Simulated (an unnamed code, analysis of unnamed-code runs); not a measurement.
# Charge state 0 of N_C in C (Fd-3m), part 2 of 2

Aim: the structure, spin and electronic states of N_C in C (Fd-3m) with charge 0. The model is a cell of 216 host atoms with 1 C taken out and 1 N put in.

unnamed code; plane-wave PAW DFT, LDA; relaxation and single points of a defect supercell.

So far: Set-up; Geometry, LDA.

## (3) Single point

Level of this step: plane-wave PAW DFT, LDA; single point of a neutral defect supercell on the structure relaxed with LDA (unnamed code).

This run also reports how far each state near the gap is spread, and the spin density at the nuclei.

Input file q0_M1.point/input.yaml:

```yaml
crystal:
  checkpoint: "../q0_M1.relax_smeared.run"
  host: checkpoint
basis:
  ecutwfc: 420
  xc_grid: 2
hamiltonian:
  xc: lda
kpoints:
  mp_grid: { grid: [1, 1, 1] }
magnetization:
  spin_polarized: true
  initial_magnetization: 1
  spin_locking: { lock_magnetization: hard }
scf:
  occupations: { method: fermi_dirac, width: 0.01 }
  max_iter: 60
output:
  forces: true
  eigenvalues: true
  charged_corrections:
    epsilon: 5.87
    static_epsilon: 5.87
    defect_position: [0.416667, 0.416667, 0.416667]
  eigenstates: { localisation: true }
  populations: true
  efg: {}
  band_densities: [{ bands: [v1, v1] }, { bands: [c1, c1] }]
  write_density: true
  write_potential: true
  volumetric_format: npy
checkpoint:
  write: "../q0_M1.point.run"
  compress: false
  write_wavefunctions: false
  write_every: 100000
```

Launch:

```
> dft run input.yaml --threads 4 --pin off --max-ram 18841MiB --backend cpu --events-out ev --progress --plain --runs-dir out
```

Numbers of over 12 decimals in the logs are rounded to 6 here.

The program printed:

```text
[...]
Warning: the atoms were moved onto the symmetric positions of the space group found under crystal.symmetry.tolerance 1.0e-5 (fractional; [...]
crystal.checkpoint: the structure is that of <dir>, a `relax` run, at its step 8: its result, under lda at a charge of 0 e; 216 atoms read, 1 with a starting moment; this run starts in the magnetic order that was found there; [...]
[...]
Crystal: 216 atoms, lattice volume = 1189.395 Å³
Basis set: ecut = 420 eV, 23127 PW (Γ), exchange–correlation on 144×144×144 points (8 copies of the dense FFT grid, shifted against one another)
Bands: 649, of which v1, the nominal top of the filled ones, is band 433 counted from 1 (432 counted from 0)
Symmetry: 6 space group operations
[...]
k-points: 1
[...]
Starting moments: Σ|m| = 1 μB on 1 of 216 sites
[...]
SCF iter   1: F=—  HF=-52684.951365 eV  |F-HF|=—  |Δ(HF+E_count)|=         —  Δρ=7.53e-2 (↑7.50e-2 ↓7.53e-2)  dr2=1.95e2  dr2_m=1.89e-1  M=1.000 μB ∫|m|=1.060 μB  β_m=0.30  ethr=3.10e-3  ⟨swp⟩=5.0  Hψ=5302  notcnv=0  defer=143
[...]
SCF iter  10: F=-52611.875014 eV  HF=-52611.875014 eV  |F-HF|=8.29e-10  |Δ(HF+E_count)|=  2.55e-10  Δρ=3.28e-7 (↑2.83e-7 ↓3.28e-7)  dr2=2.01e-9  dr2_m=4.18e-10  M=1.000 μB ∫|m|=1.092 μB  ethr=2.67e-12  ⟨swp⟩=6.5  Hψ=5174  notcnv=0
SCF 1 converged in 10 iterations: F = -52611.875014 eV  dr2 = 2.01e-9
[...]
SCF converged after 10 iterations
Stability checked in part: among states of this total moment the steps that led to this state did not find it unstable. No probe was made; neither looks for a lower state of another moment (fixed_total_moment; see scf.lower_state_search)
Magnetization: 1.0000 μB (433.0000 up, 432.0000 down)
Absolute magnetization: 1.0931 μB (∫|ρ↑−ρ↓|, with the PAW one-centre terms)
[...]
Per-site moments (μB) at R_I (Å): [(2.6420485753838233e-5, 0.630114), (7.707949268836284e-5, 0.630667), (7.707949268831663e-5, 0.630667), [... 213 left out ...]
Free energy (F): -52611.875014 eV
[...]
Internal energy: -52611.875014 eV  (E = F + TS)
E sigma→0 (E₀):  -52611.875014 eV
Fermi energy:    16.493646 (↑ 16.938096, ↓ 15.238338) eV
[...]
--- Forces (eV/Å), atoms counted from 1 ---
  atom   1  C     -0.00003185    -0.00003185     0.00004874
  atom   2  C     -0.00000801    -0.00014986    -0.00001867
  [... 28 atoms left out ...]
  atom  31  C      0.00044107     0.00267534    -0.00039342
  [... 46 atoms left out ...]
  atom  78  C      0.00267534     0.00044107    -0.00039342
  [... 9 atoms left out ...]
  atom  88  C      0.00039342     0.00044107    -0.00267534
  [... 16 atoms left out ...]
  atom 105  C     -0.00180959    -0.00180959     0.00125408
  atom 106  C     -0.00180959    -0.00125408     0.00180959
  atom 107  C     -0.00125408    -0.00180959     0.00180959
  atom 108  C     -0.00278274    -0.00278274     0.00278274
  atom 109  N      0.00572015     0.00572015    -0.00572015
  atom 110  C      0.00267534     0.00039342    -0.00044107
  atom 111  C      0.00039342     0.00267534    -0.00044107
  [... 105 atoms left out ...]
  max |Σ_I F_I| component: 1.85e-6 eV/Å
--- PAW observables at the nuclei: V_zz in 10²¹ V/m², potentials from the cell's mean, atoms counted from 1 ---
  [... 60 lines on atoms farther from the defect left out ...]
  atom  31  C  V_zz =    +0.375747   η = 0.4351   by run symmetry: allowed
            electrostatic potential = -419.692344 V   contact ρ = 849.668650 e/Å³   contact ρ_s (e/Å³): all electrons +0.009824, valence +0.010556
  [... 92 lines on atoms farther from the defect left out ...]
  atom  78  C  V_zz =    +0.375747   η = 0.4351   by run symmetry: allowed
[...]
atom  88  C  V_zz =    +0.375747   η = 0.4351   by run symmetry: allowed
[...]
atom 105  C  V_zz =    +2.366651   η = 0.0441   by run symmetry: allowed
[...]
atom 106  C  V_zz =    +2.366651   η = 0.0441   by run symmetry: allowed
[...]
atom 107  C  V_zz =    +2.366651   η = 0.0441   by run symmetry: allowed
[...]
atom 108  C  V_zz =    -0.998443   η = 0.0000   by run symmetry: allowed
[...]
atom 109  N  V_zz =    -9.931965   η = 0.0000   by run symmetry: allowed
[...]
atom 110  C  V_zz =    +0.375747   η = 0.4351   by run symmetry: allowed
[...]
atom 111  C  V_zz =    +0.375747   η = 0.4351   by run symmetry: allowed
[...]
--- Band table (eV) ---
[...]
--- Löwdin populations: 216 sites ---
  site symbol       q [e]    m [muB]
     0      C      3.9870     0.0001
     1      C      3.9869     0.0002
  [... 28 atoms left out ...]
    30      C      3.9888     0.0020
  [... 46 atoms left out ...]
    77      C      3.9888     0.0020
  [... 9 atoms left out ...]
    87      C      3.9888     0.0020
  [... 16 atoms left out ...]
   104      C      3.9005    -0.0030
   105      C      3.9005    -0.0030
   106      C      3.9005    -0.0030
   107      C      4.0547     0.5392
   108      N      5.0766     0.1956
   109      C      3.9888     0.0020
   110      C      3.9888     0.0020
  [... 105 atoms left out ...]
  spilling = 0.003274 (of n_electrons = 865.000000)
--- Band densities, each state counted as filled ---
  window                                       electrons  max residual (eV)  cut levels
  bands: [v1, v1]                    1.000000 + 1.000000             1.3e-4           0
  bands: [c1, c1]                    1.000000 + 1.000000             2.2e-4           0
```

Elapsed: 85 s, on 4 threads of Arm Neoverse V2, shared host; peak memory 3.7 GiB.

From eigenstates.tsv, first k-point; energies on the run's zero. The participation number counts the atoms that a state is spread over, of 216; bands count from 0.

```csv
spin,band,energy (eV),occupation,participation,largest share on,share
down,426,12.215,1.00,145.7,C205,0.02
down,427,12.215,1.00,145.7,C173,0.01
down,428,12.408,1.00,51.5,N109,0.11
down,429,13.581,1.00,213.9,C127,0.01
down,430,13.581,1.00,213.9,C174,0.01
down,431,13.650,1.00,192.9,N109,0.03
down,432,16.827,0.00,7.6,C108,0.33
down,433,17.735,0.00,180.2,N109,0.02
down,434,17.774,0.00,200.7,C107,0.01
down,435,17.774,0.00,200.7,C106,0.01
down,436,17.828,0.00,200.4,C82,0.01
up,427,12.207,1.00,146.5,C125,0.02
up,428,12.323,1.00,83.2,N109,0.08
up,429,13.576,1.00,213.8,C104,0.01
up,430,13.576,1.00,213.8,C127,0.01
up,431,13.632,1.00,203.9,N109,0.02
up,432,16.161,1.00,5.4,C108,0.38
up,433,17.715,0.00,174.5,N109,0.02
up,434,17.770,0.00,200.5,C107,0.01
up,435,17.770,0.00,200.5,C106,0.01
up,436,17.825,0.00,200.7,C9,0.01
up,437,17.825,0.00,200.7,C113,0.01
```

Under LDA at the zone centre alone, the highest filled state is spin up, spread over 5 of 216 atoms, and the lowest empty one, 0.67 eV above it, is spin down, spread over 8 of 216 atoms.

Löwdin populations of the atoms near the centre, and their excess over far atoms of the same element, which can also hold differences between inequivalent host sites (the log counts sites from 0):

```csv
atom,distance from the centre (Å),electrons,excess
N109,0.22,5.077,-
C107,1.53,3.900,-0.087
C105,1.53,3.900,-0.087
C106,1.53,3.900,-0.087
C108,1.76,4.055,0.068
C88,2.47,3.989,0.002
C111,2.47,3.989,0.002
C78,2.48,3.989,0.002
```

The largest moments in the atoms' spheres: C108 0.25, N109 0.13, C123 0.01, C201 0.01, C170 0.01, C102 -0.01 μB.

Contact couplings A = (2/3) μ0 ge μB gN μN ρs / (2S h), for each element's most abundant magnetic isotope:

```csv
atom,isotope,distance from the centre (Å),contact spin density (e/Å³),A (MHz)
C108,13C,1.76,0.787,131.1
N109,14N,0.22,1.68,80.2
C123,13C,3.88,0.196,32.6
C170,13C,3.88,0.196,32.6
C201,13C,3.88,0.196,32.6
C102,13C,2.52,-0.0807,-13.4
C103,13C,2.52,-0.0807,-13.4
C112,13C,2.52,-0.0807,-13.4
C125,13C,5.01,0.0754,12.6
C173,13C,5.01,0.0754,12.6
```

Spin density in the ac plane at fractional y = 0.417, through the centre, with atoms of C and N within 0.45 Å of it.

Values in e/Å³, 13 rows by 16 columns, each cell a mean:
```
 0.00  0.00  0.00  0.00  0.00  0.00  0.00  0.00  0.00  0.00  0.00  0.00  0.00  0.00  0.00  0.00
 0.00  0.00  0.00  0.00  0.00  0.00  0.00  0.00  0.00  0.00  0.00  0.00  0.00  0.00  0.00  0.00
 0.00  0.00  0.00  0.00  0.00  0.00  0.00  0.00  0.00  0.00  0.00  0.00  0.00  0.00  0.00  0.00
 0.00  0.00  0.00  0.00  0.00  0.00  0.00  0.00  0.00  0.00  0.00  0.00  0.00  0.00  0.00  0.00
 0.00  0.00  0.00  0.00  0.00  0.00  0.00  0.00  0.00  0.00  0.00  0.00  0.00  0.00  0.00  0.00
 0.00  0.00  0.00  0.00  0.00  0.00  0.00  0.00  0.00  0.00  0.00  0.00  0.00  0.00  0.00  0.00
 0.00  0.00  0.00  0.00  0.00  0.01  0.02  0.01  0.00  0.00  0.00  0.00  0.00  0.00  0.00  0.00
 0.00  0.00  0.00  0.00  0.00  0.01  0.21  0.13  0.00  0.00  0.00  0.00  0.00  0.00  0.00  0.00
 0.00  0.00  0.00  0.00  0.00  0.00  0.02  0.02  0.03  0.00  0.00  0.00  0.00  0.00  0.00  0.00
 0.00  0.00  0.00  0.00  0.00  0.00  0.00  0.01  0.00 -0.01  0.00  0.00  0.00  0.00  0.00  0.00
 0.00  0.00  0.00  0.00  0.00  0.00  0.00  0.00  0.00  0.00  0.01  0.00  0.00  0.00  0.00  0.00
 0.00  0.00  0.00  0.00  0.00  0.00  0.00  0.00  0.00  0.00  0.00  0.00  0.00  0.00  0.00  0.00
 0.00  0.00  0.00  0.00  0.00  0.00  0.00  0.00  0.00  0.00  0.00  0.00  0.00  0.00  0.00  0.00
```
Columns run along a (10.6 Å), rows up along c (10.6 Å). Atoms in or near the plane, at fractional coordinates: C at (0.08, 0.08), C at (0.25, 0.25), C at (0.08, 0.42), C at (0.25, 0.59), C at (0.08, 0.75), C at (0.25, 0.92), C at (0.42, 0.08), C at (0.58, 0.25), N at (0.40, 0.43), C at (0.58, 0.58), C at (0.42, 0.75), C at (0.58, 0.92), C at (0.75, 0.08), C at (0.92, 0.25) and more.

Valence density in the ac plane at fractional y = 0.417, through the centre, with atoms of C and N within 0.45 Å of it. It is the smooth field of the valence electrons, not physical close to the nuclei.

Values in e/Å³, 13 rows by 16 columns, each cell a mean:
```
0.4 0.2 0.4 1.2 1.4 0.6 0.2 0.3 0.9 1.5 0.9 0.3 0.2 0.6 1.4 1.2
0.4 0.2 0.4 1.1 1.3 0.6 0.3 0.3 0.9 1.4 0.8 0.3 0.3 0.6 1.3 1.1
0.9 1.3 0.8 0.3 0.3 0.6 1.2 1.0 0.4 0.3 0.5 1.1 1.2 0.6 0.3 0.3
1.0 1.6 0.9 0.3 0.2 0.6 1.5 1.2 0.4 0.2 0.4 1.3 1.5 0.6 0.2 0.3
0.5 0.4 0.5 1.0 1.0 0.6 0.4 0.4 0.8 1.0 0.7 0.4 0.4 0.6 1.0 0.9
0.4 0.2 0.4 1.4 1.6 0.6 0.2 0.3 1.0 1.7 0.9 0.2 0.2 0.7 1.6 1.3
0.7 0.8 0.6 0.5 0.5 0.8 1.4 0.8 0.5 0.5 0.5 0.7 0.8 0.6 0.5 0.5
1.0 1.8 1.0 0.2 0.2 0.9 3.0 1.6 0.2 0.1 0.4 1.4 1.7 0.6 0.2 0.2
0.6 0.7 0.6 0.6 0.6 0.5 0.6 0.4 0.4 0.6 0.6 0.7 0.7 0.6 0.6 0.6
0.4 0.1 0.4 1.4 1.6 0.6 0.1 0.2 1.0 1.7 1.0 0.2 0.2 0.7 1.7 1.4
0.5 0.4 0.5 0.8 0.9 0.6 0.5 0.5 0.7 1.0 0.7 0.5 0.4 0.6 0.9 0.8
1.0 1.6 1.0 0.2 0.2 0.6 1.6 1.3 0.4 0.2 0.4 1.3 1.6 0.6 0.2 0.2
0.8 1.2 0.8 0.4 0.3 0.6 1.1 1.0 0.5 0.3 0.5 1.0 1.2 0.6 0.3 0.4
```
Columns run along a (10.6 Å), rows up along c (10.6 Å). Atoms in or near the plane, at fractional coordinates: C at (0.08, 0.08), C at (0.25, 0.25), C at (0.08, 0.42), C at (0.25, 0.59), C at (0.08, 0.75), C at (0.25, 0.92), C at (0.42, 0.08), C at (0.58, 0.25), N at (0.40, 0.43), C at (0.58, 0.58), C at (0.42, 0.75), C at (0.58, 0.92), C at (0.75, 0.08), C at (0.92, 0.25) and more.

Electrostatic potential energy in the ac plane at fractional y = 0.417, through the centre, with atoms of C and N within 0.45 Å of it. With pseudopotentials it is smooth inside the atoms' cores, unlike the true potential.

Ten even steps from '_' (-58 eV) to '@' (15 eV), each cell a mean:
```
@@@@@@@@@@@@##++**%%@@@@@@@@@@@@##++**%%@@@@@@@@@@@@##++**%%
@@@@@@@@@@%%==__..##@@@@@@@@@@%%==__..**@@@@@@@@@@%%==__..**
@@@@@@@@@@@@++::--##@@@@@@@@@@@@++::--##@@@@@@@@@@@@++::--##
@@@@@@@@@@@@%%%%%%@@@@@@@@@@@@@@@@%%%%@@@@@@@@@@@@@@%%%%%%@@
@@##++**%%@@@@@@@@@@@@##++**%%@@@@@@@@@@@@##****%%@@@@@@@@@@
%%==__..##@@@@@@@@@@%%==__..**@@@@@@@@@@%%==__..**@@@@@@@@@@
@@++::--##@@@@@@@@@@%%++::--##@@@@@@@@@@@@++::--##@@@@@@@@@@
@@%%%%%%@@@@@@@@@@@@@@@@%%%%@@@@@@@@@@@@@@%%%%%%@@@@@@@@@@@@
@@@@@@@@@@@@##++**%%@@@@@@@@@@@@##**##%%@@@@@@@@@@@@##****%%
@@@@@@@@@@%%--__..##@@@@@@@@@@%%==__..##@@@@@@@@@@%%==__..**
@@@@@@@@@@%%++::--%%@@@@@@@@@@%%++..--##@@@@@@@@@@@@++::--##
@@@@@@@@@@@@@@%%%%@@@@@@%%@@@@@@%%%%%%@@@@@@@@@@@@@@%%%%%%@@
@@##++**%%@@@@@@@@@@%%++--**%%@@@@@@@@@@@@##++**%%@@@@@@@@@@
%%==__..##@@@@@@@@@@##::__--%%@@@@@@@@@@%%==__..**@@@@@@@@@@
@@++::--##@@@@@@@@@@%%++==**@@@@@@@@@@@@@@++..--##@@@@@@@@@@
@@@@%%%%@@@@@@@@@@@@@@@@@@@@@@@@@@@@@@@@@@@@%%%%@@@@@@@@@@@@
@@@@@@@@@@@@##++**%%@@@@@@@@@@@@%%****%%@@@@@@@@@@@@##++**%%
@@@@@@@@@@%%==__..**@@@@@@@@@@@@==__..**@@@@@@@@@@%%==__..**
@@@@@@@@@@@@**::--##@@@@@@@@@@@@**..::##@@@@@@@@@@@@++::--##
@@@@@@@@@@@@@@%%%%@@@@@@@@@@@@@@@@%%%%@@@@@@@@@@@@@@@@%%%%@@
@@##++**%%@@@@@@@@@@@@##++**%%@@@@@@@@@@@@%%****%%@@@@@@@@@@
%%==__..**@@@@@@@@@@%%==__..**@@@@@@@@@@@@==__..**@@@@@@@@@@
@@++::--##@@@@@@@@@@@@++::--##@@@@@@@@@@@@++..--##@@@@@@@@@@
@@@@%%%%@@@@@@@@@@@@@@@@%%%%@@@@@@@@@@@@@@%%%%%%@@@@@@@@@@@@
```
Columns run along a (10.6 Å; values clipped at the 3rd and 97th percentile), rows up along c (10.6 Å). Atoms in or near the plane, at fractional coordinates: C at (0.08, 0.08), C at (0.25, 0.25), C at (0.08, 0.42), C at (0.25, 0.59), C at (0.08, 0.75), C at (0.25, 0.92), C at (0.42, 0.08), C at (0.58, 0.25), N at (0.40, 0.43), C at (0.58, 0.58), C at (0.42, 0.75), C at (0.58, 0.92), C at (0.75, 0.08), C at (0.92, 0.25) and more.

From the caveats of place-levels on the LDA run of this state at the zone centre alone, each cut to its opening words:

- charge 0 (1 μB): its only k-point is the zone centre, where a defect's energies can be off by tenths of an eV or more
- charge 0 (1 μB): it set out from the moments of a save, which an earlier run chose

## (4) Outcome

| Quantity | Value |
| --- | --- |
| charge | 0 |
| total moment | 1.00 μB, locked in the input |
| energy gained in the first finished relaxation of this state as set up | 12.96 eV, from the randomly displaced start |
| largest displacement from the ideal sites | 0.24 Å |
| neighbours of N109 | C 1.46, C 1.46, C 1.46, C 1.98, C 2.35, C 2.35, C 2.35 Å |
| move of N109 off its site | 0.22 Å |
| highest filled state at the first k-point | spin up, spread over 5 of 216 atoms |
| lowest empty state at the first k-point | 0.67 eV above it, spin down, spread over 8 of 216 atoms |
| largest contact hyperfine coupling | 131 MHz (13C, C108) |

At charge 0 the cell relaxes by 12.96 eV from its start (a figure that depends in part on that start) in its first finished relaxation; after the last one (LDA) atoms stand up to 0.24 Å from the ideal sites; at the first k-point the highest filled state is spread over 5 of 216 atoms and the lowest empty one lies 0.67 eV above it. place-levels (LDA) holds charge 0 at 1 μB, and puts (+1/0) at 2.85 eV above the valence top, with a gap of 4.17 eV. The energy fell by 12.959 eV from the randomly displaced start; against the sites as typed, C108 ends farthest off, by 0.24 Å, once the mean shift is taken out. Limits: LDA makes the gap too small and tends to spread out bound carriers.

[Logs are printed without paths, hosts, clocks, repeated set-up lines and the standing remarks that a program may print on its own settings, such as how far it seeks lower states.]

[Hosts, paths, dates, database ids (printed as entryN), source tags and the programs' standing remarks are cut or masked in the printed files.]

[A defect's name tells the site on which it was built; relaxed atoms can leave that site.]

[For some hosts the program warned that the k-mesh of the response run may be too coarse for force constants and the static dielectric constant; such warnings are not shown here.]
